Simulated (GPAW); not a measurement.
# Cost against accuracy in the optics of GaAs

How far do the settings move the optical read-outs of GaAs?

Calculated with GPAW 26.7.0; DFT, PBE, plane-wave PAW (GPAW data sets), scalar-relativistic, RPA, optical limit.

Report form: the programs' logs are mostly left out.

### 1. The structure

Symmetry: F-43m, No. 216, cubic system. The conventional cell has a = 5.654 Å, b = 5.654 Å, c = 5.654 Å, α = 90.00°, β = 90.00°, γ = 90.00°. Nearest to As lie 4 Ga at 2.45 Å. Nearest to Ga lie 4 As at 2.45 Å. Farther neighbours are not listed.

### 2. Ground state

The self-consistent density comes first; it also tells whether there is a gap, which decides the occupations and the need for a Drude term.

This step: DFT, PBE, plane-wave PAW (GPAW data sets), scalar-relativistic, ground state (GPAW 26.7.0).

File gs.py:

```python
from ase import Atoms
from ase.dft.bandgap import bandgap
from gpaw import GPAW, PW, FermiDirac

atoms = Atoms(['As', 'Ga'],
              cell=[[0.000000000000, 2.826850000000, 2.826850000000],
                    [2.826850000000, 0.000000000000, 2.826850000000],
                    [2.826850000000, 2.826850000000, 0.000000000000]],
              scaled_positions=[[0.750000000000, 0.750000000000, 0.750000000000],
                                [0.000000000000, 0.000000000000, 0.000000000000]],
              pbc=[True, True, True])
atoms.calc = GPAW(mode=PW(500), xc='PBE', kpts={'size': (7, 7, 7), 'gamma': True},
                  occupations=FermiDirac(0.05), maxiter=150, txt='gs.txt')
print('energy (eV)', atoms.get_potential_energy())
print('Fermi level (eV)', atoms.calc.get_fermi_level())
print('valence electrons', atoms.calc.get_number_of_electrons())
print('gap (eV)', bandgap(atoms.calc, output=None)[0])
print('direct gap (eV)', bandgap(atoms.calc, direct=True, output=None)[0])
atoms.calc.write('gs.gpw')
```

Run with:

```sh
> OMP_NUM_THREADS=1 python gs.py
```

Wall time 4.1 s (1 thread of Intel Xeon Platinum 8488C (Sapphire Rapids), shared host); peak memory 0.14 GiB.

This step gave:

- energy: -8.223 eV
- Fermi energy: 5.245 eV
- gap on the k-mesh: 0.5859 eV
- direct gap on the mesh: 0.5859 eV
- electrons: 8

There is a gap, 0.59 eV on this mesh (points off the mesh can give less), so no carriers' term is needed.

### 3. Bands for the response

The response needs many more empty bands than the density does.

This step: DFT, PBE, plane-wave PAW (GPAW data sets), scalar-relativistic, bands at fixed density (GPAW 26.7.0).

File nscf.py:

```python
from ase.dft.bandgap import bandgap
from gpaw import GPAW, FermiDirac

calc = GPAW('gs.gpw').fixed_density(kpts={'size': (11, 11, 11), 'gamma': True}, nbands=33, convergence={'bands': 27},
                                    occupations=FermiDirac(0.001), txt='nscf.txt')
print('gap (eV)', bandgap(calc, output=None)[0])
print('direct gap (eV)', bandgap(calc, direct=True, output=None)[0])
print('top band over the Fermi level (eV)', min(calc.get_eigenvalues(kpt=k)[26] for k in range(len(calc.get_ibz_k_points()))) - calc.get_fermi_level())
calc.write('full.gpw', mode='all')
```

Run with:

```sh
> OMP_NUM_THREADS=1 python nscf.py
```

The job ended after 27 s (1 thread; peak memory 0.19 GiB).

### 4. Dielectric function, RPA

Local fields let the induced charge screen the field inside the cell, which as a rule lowers ε, most along directions where the density is uneven.

This step: DFT, PBE, plane-wave PAW (GPAW data sets), scalar-relativistic, RPA, optical limit (GPAW 26.7.0).

File df.py:

```python
from gpaw.response.df import DielectricFunction

df = DielectricFunction('full.gpw', frequencies={'type': 'nonlinear', 'domega0': 0.03, 'omega2': 8},
                        ecut=50,
                        eta=0.15,
                        nbands=27,
                        txt='df.txt')
for direction in ['x']:
    df.get_dielectric_function(xc='RPA', direction=direction, filename=f'df_{direction}.csv')
```

Run with:

```sh
> OMP_NUM_THREADS=1 python df.py
```

Wall time 4.1 s (1 thread); peak memory 0.22 GiB.

Read-outs, printed or worked out from the files:

* electronic dielectric constant ε∞, mean over x, y and z (by symmetry where fewer were run): 16.19

The Im ε, E ∥ x has structure finer than the step of the table below, so its rows give means over 0.5 eV, whole bins alone (the curve runs from 0 to 14.0 eV). Peaks (eV: height): 0.59: 7.84, 2.17: 16.3, 4.16: 24.3, 5.03: 16.9.

Sum at mesh points, not converged in k; values under the direct gap are tails of Lorentzian lines. Table of Im ε, E ∥ x by photon energy; means over each step:

```tsv
photon energy (eV)	Im ε, E ∥ x
0.5	4.67
1.0	1.87
1.5	4.00
2.0	9.69
2.5	9.75
3.0	10.8
3.5	10.5
4.0	19.5
4.5	12.8
5.0	14.6
5.5	8.49
6.0	6.15
6.5	5.04
7.0	4.77
7.5	2.88
8.0	2.45
8.5	1.96
9.0	1.93
9.5	1.88
10.0	1.32
10.5	1.17
11.0	1.10
11.5	0.858
12.0	0.709
12.5	0.608
13.0	0.513
13.5	0.456
```

### 5. Scissors of 0.4 eV

A scissors shift moves all empty bands up rigidly, as a cheap stand-in for the quasiparticle correction.

Edit df.py of step 4 so:

```diff
@@ -6,2 +6,3 @@
                         nbands=27,
+                        eshift=0.4,
                         txt='df.txt')
```

Run with:

```sh
> OMP_NUM_THREADS=1 python df.py
```

Elapsed: 4.1 s, on 1 thread; peak memory 0.22 GiB.

Read-outs, printed or worked out from the files:

```
electronic dielectric constant ε∞, mean over x, y and z (by symmetry where fewer were run) : 13.55
```

The Im ε has structure finer than the step of the table below, so its rows give means over 0.5 eV, whole bins alone (the curve runs from 0 to 14.0 eV). Peaks (eV: height): base run 0.59: 7.84, 2.17: 16.3, 4.16: 24.3, 5.03: 16.9; scissors of 0.4 eV 0.98: 7.87, 2.59: 16.4, 4.56: 24.3, 5.42: 17.0.

The runs together. Im ε against photon energy; means over each step:

```tsv
photon energy (eV)	base run	scissors of 0.4 eV
0.5	4.67	0.912
1.0	1.87	5.07
1.5	4.00	1.74
2.0	9.69	4.61
2.5	9.75	11.2
3.0	10.8	9.47
3.5	10.5	10.9
4.0	19.5	11.3
4.5	12.8	20.6
5.0	14.6	11.6
5.5	8.49	14.1
6.0	6.15	8.14
6.5	5.04	5.59
7.0	4.77	5.06
7.5	2.88	4.45
8.0	2.45	2.72
8.5	1.96	2.41
9.0	1.93	1.97
9.5	1.88	1.91
10.0	1.32	1.80
10.5	1.17	1.28
11.0	1.10	1.20
11.5	0.858	1.03
12.0	0.709	0.849
12.5	0.608	0.687
13.0	0.513	0.584
13.5	0.456	0.514
```

ε∞ goes from 16.2 to 13.6, at about the same cost with the bands' step included (this step alone took 4.1 s, against 4.1 s).

### 6. Scissors of 0.8 eV

Edit df.py of step 5 so:

```diff
@@ -6,3 +6,3 @@
                         nbands=27,
-                        eshift=0.4,
+                        eshift=0.8,
                         txt='df.txt')
```

Run with:

```sh
> OMP_NUM_THREADS=1 python df.py
```

Wall time 4.2 s (1 thread); peak memory 0.22 GiB.

This step gave:

* electronic dielectric constant ε∞, mean over x, y and z (by symmetry where fewer were run): 11.95
* main peak of Im epsilon, first axis: 4.968 eV

The Im ε has structure finer than the step of the table below, so its rows give means over 0.5 eV, whole bins alone (the curve runs from 0 to 14.0 eV). Peaks (eV: height): base run 0.59: 7.84, 2.17: 16.3, 4.16: 24.3, 5.03: 16.9; scissors of 0.8 eV 1.38: 7.98, 2.98: 16.4, 4.98: 24.4, 5.82: 17.0.

The runs together. Table of Im ε by photon energy; means over each step:

```tsv
photon energy (eV)	base run	scissors of 0.8 eV
0.5	4.67	0.275
1.0	1.87	1.60
1.5	4.00	4.86
2.0	9.69	1.92
2.5	9.75	5.23
3.0	10.8	11.8
3.5	10.5	9.80
4.0	19.5	10.8
4.5	12.8	12.7
5.0	14.6	20.0
5.5	8.49	12.0
6.0	6.15	12.7
6.5	5.04	7.85
7.0	4.77	5.29
7.5	2.88	5.08
8.0	2.45	4.04
8.5	1.96	2.62
9.0	1.93	2.32
9.5	1.88	2.00
10.0	1.32	1.92
10.5	1.17	1.68
11.0	1.10	1.24
11.5	0.858	1.22
12.0	0.709	0.981
12.5	0.608	0.833
13.0	0.513	0.672
13.5	0.456	0.559
```

ε∞ goes from 16.2 to 11.9, at about the same cost with the bands' step included (this step alone took 4.2 s, against 4.1 s).

### 7. Scissors of 1.2 eV

Edit df.py of step 6 so:

```diff
@@ -6,3 +6,3 @@
                         nbands=27,
-                        eshift=0.8,
+                        eshift=1.2,
                         txt='df.txt')
```

Run with:

```sh
> OMP_NUM_THREADS=1 python df.py
```

Run time: 4.5 s. Hardware: 1 thread; peak memory 0.22 GiB.

Numbers from this step:

```
electronic dielectric constant ε∞, mean over x, y and z (by symmetry where fewer were run) : 10.82
main peak of Im epsilon, first axis                                                        : 5.367 eV
```

The Im ε has structure finer than the step of the table below, so its rows give means over 0.5 eV, whole bins alone (the curve runs from 0 to 14.0 eV). Peaks (eV: height): base run 0.59: 7.84, 2.17: 16.3, 4.16: 24.3, 5.03: 16.9; scissors of 1.2 eV 1.80: 7.87, 3.38: 16.4, 5.37: 24.4, 6.23: 17.0.

The runs together. Table of Im ε by photon energy; means over each step:

```tsv
photon energy (eV)	base run	scissors of 1.2 eV
0.5	4.67	0.140
1.0	1.87	0.425
1.5	4.00	2.74
2.0	9.69	4.00
2.5	9.75	2.50
3.0	10.8	6.14
3.5	10.5	11.8
4.0	19.5	10.3
4.5	12.8	10.5
5.0	14.6	14.9
5.5	8.49	18.2
6.0	6.15	13.2
6.5	5.04	11.0
7.0	4.77	7.47
7.5	2.88	5.17
8.0	2.45	5.11
8.5	1.96	3.62
9.0	1.93	2.55
9.5	1.88	2.19
10.0	1.32	2.02
10.5	1.17	1.95
11.0	1.10	1.55
11.5	0.858	1.22
12.0	0.709	1.22
12.5	0.608	0.940
13.0	0.513	0.805
13.5	0.456	0.663
```

ε∞ goes from 16.2 to 10.8, at about the same cost with the bands' step included (this step alone took 4.5 s, against 4.1 s).

### 8. Scissors of 1.6 eV

The gap is opened by hand; the transitions move up and the static response falls.

Edit df.py of step 7 so:

```diff
@@ -6,3 +6,3 @@
                         nbands=27,
-                        eshift=1.2,
+                        eshift=1.6,
                         txt='df.txt')
```

Run with:

```sh
> OMP_NUM_THREADS=1 python df.py
```

It took 4.1 s on 1 thread; peak memory 0.22 GiB.

Numbers from this step:

| Item | Value |
| --- | --- |
| electronic dielectric constant ε∞, mean over x, y and z (by symmetry where fewer were run) | 9.941 |
| main peak of Im epsilon, first axis | 5.766 eV |

The Im ε has structure finer than the step of the table below, so its rows give means over 0.5 eV, whole bins alone (the curve runs from 0 to 14.0 eV). Peaks (eV: height): base run 0.59: 7.84, 2.17: 16.3, 4.16: 24.3, 5.03: 16.9; scissors of 1.6 eV 2.17: 7.86, 3.76: 16.3, 5.77: 24.4, 6.60: 17.0.

The runs together. Table of Im ε by photon energy; means over each step:

```tsv
photon energy (eV)	base run	scissors of 1.6 eV
0.5	4.67	0.0866
1.0	1.87	0.216
1.5	4.00	0.578
2.0	9.69	4.10
2.5	9.75	2.81
3.0	10.8	3.37
3.5	10.5	7.76
4.0	19.5	11.0
4.5	12.8	10.7
5.0	14.6	10.4
5.5	8.49	17.4
6.0	6.15	15.6
6.5	5.04	14.4
7.0	4.77	9.48
7.5	2.88	6.94
8.0	2.45	5.13
8.5	1.96	5.07
9.0	1.93	3.24
9.5	1.88	2.52
10.0	1.32	2.08
10.5	1.17	2.02
11.0	1.10	1.97
11.5	0.858	1.44
12.0	0.709	1.21
12.5	0.608	1.20
13.0	0.513	0.910
13.5	0.456	0.771
```

ε∞ goes from 16.2 to 9.94, at about the same cost with the bands' step included (this step alone took 4.1 s, against 4.1 s).

### 9. Scissors of 2 eV

Edit df.py of step 8 so:

```diff
@@ -6,3 +6,3 @@
                         nbands=27,
-                        eshift=1.6,
+                        eshift=2.0,
                         txt='df.txt')
```

Run with:

```sh
> OMP_NUM_THREADS=1 python df.py
```

Wall time 4 s (1 thread); peak memory 0.22 GiB.

Numbers from this step:

| Quantity | Value |
| --- | --- |
| electronic dielectric constant ε∞, mean over x, y and z (by symmetry where fewer were run) | 9.233 |
| main peak of Im epsilon, first axis | 6.167 eV |

The Im ε has structure finer than the step of the table below, so its rows give means over 0.5 eV, whole bins alone (the curve runs from 0 to 14.0 eV). Peaks (eV: height): base run 0.59: 7.84, 2.17: 16.3, 4.16: 24.3, 5.03: 16.9; scissors of 2 eV 2.59: 8.06, 4.16: 16.1, 6.18: 24.5, 6.99: 17.0.

The runs together. The Im ε by photon energy; means over each step:

```tsv
photon energy (eV)	base run	scissors of 2 eV
0.5	4.67	0.0595
1.0	1.87	0.137
1.5	4.00	0.279
2.0	9.69	0.779
2.5	9.75	4.95
3.0	10.8	2.06
3.5	10.5	4.12
4.0	19.5	9.80
4.5	12.8	9.88
5.0	14.6	10.9
5.5	8.49	10.7
6.0	6.15	19.6
6.5	5.04	13.0
7.0	4.77	14.8
7.5	2.88	8.63
8.0	2.45	6.28
8.5	1.96	5.14
9.0	1.93	4.88
9.5	1.88	2.96
10.0	1.32	2.52
10.5	1.17	2.02
11.0	1.10	1.99
11.5	0.858	1.94
12.0	0.709	1.37
12.5	0.608	1.21
13.0	0.513	1.14
13.5	0.456	0.892
```

ε∞ goes from 16.2 to 9.23, at about the same cost with the bands' step included (this step alone took 4 s, against 4.1 s).

### 10. Cost and result

Times include the step that made the bands; memory is that of the last step alone.

Times are for 1 thread of Intel Xeon Platinum 8488C (Sapphire Rapids), shared host. Results by setting:

```tsv
no.	run	electronic dielectric constant ε∞, mean over x, y and z (by symmetry where fewer were run)	time	memory (GiB)
1	dielectric function, RPA	16.19	31 s	0.22
2	scissors of 0.4 eV	13.55	31 s	0.22
3	scissors of 0.8 eV	11.95	32 s	0.22
4	scissors of 1.2 eV	10.82	32 s	0.22
5	scissors of 1.6 eV	9.941	31 s	0.22
6	scissors of 2 eV	9.233	31 s	0.22
```

### 11. Summary of results

```yaml
electronic_dielectric_constant_eps_infinity_mean_over_x_y_and_z_by_symmetry_where_fewer_were_run_rpa: 16.2
```

What this shows: ε∞ moves most in “scissors of 2 eV” (-43 %), “scissors of 1.6 eV” (-39 %) and “scissors of 1.2 eV” (-33 %). On the mesh the gap is 0.59 eV and the least direct gap 0.59 eV. Across the runs of step 10 the electronic dielectric constant ε∞, mean over x, y and z (by symmetry where fewer were run) runs from 9.23 (scissors of 2 eV) to 16.2 (dielectric function, RPA). Excitons and phonon-assisted transitions are missing; PBE gaps are as a rule too small, which pulls the onset down and ε∞ up. In the base run the sum runs over mesh points 0.17 Å⁻¹ apart with no interpolation, so peaks are partly noise of the mesh; over so small a direct gap single mesh points weigh heavily, so ε∞, n and their changes from run to run can be far off.

[Machine, clock and banner lines and Python warnings are left out of the logs.]

[Logs are printed without paths, hosts, clocks, repeated set-up lines and the standing remarks that a program may print on its own settings, such as how far it seeks lower states.]

[Hosts, paths, dates, database ids (printed as entryN), source tags and the programs' standing remarks are cut or masked in the printed files.]
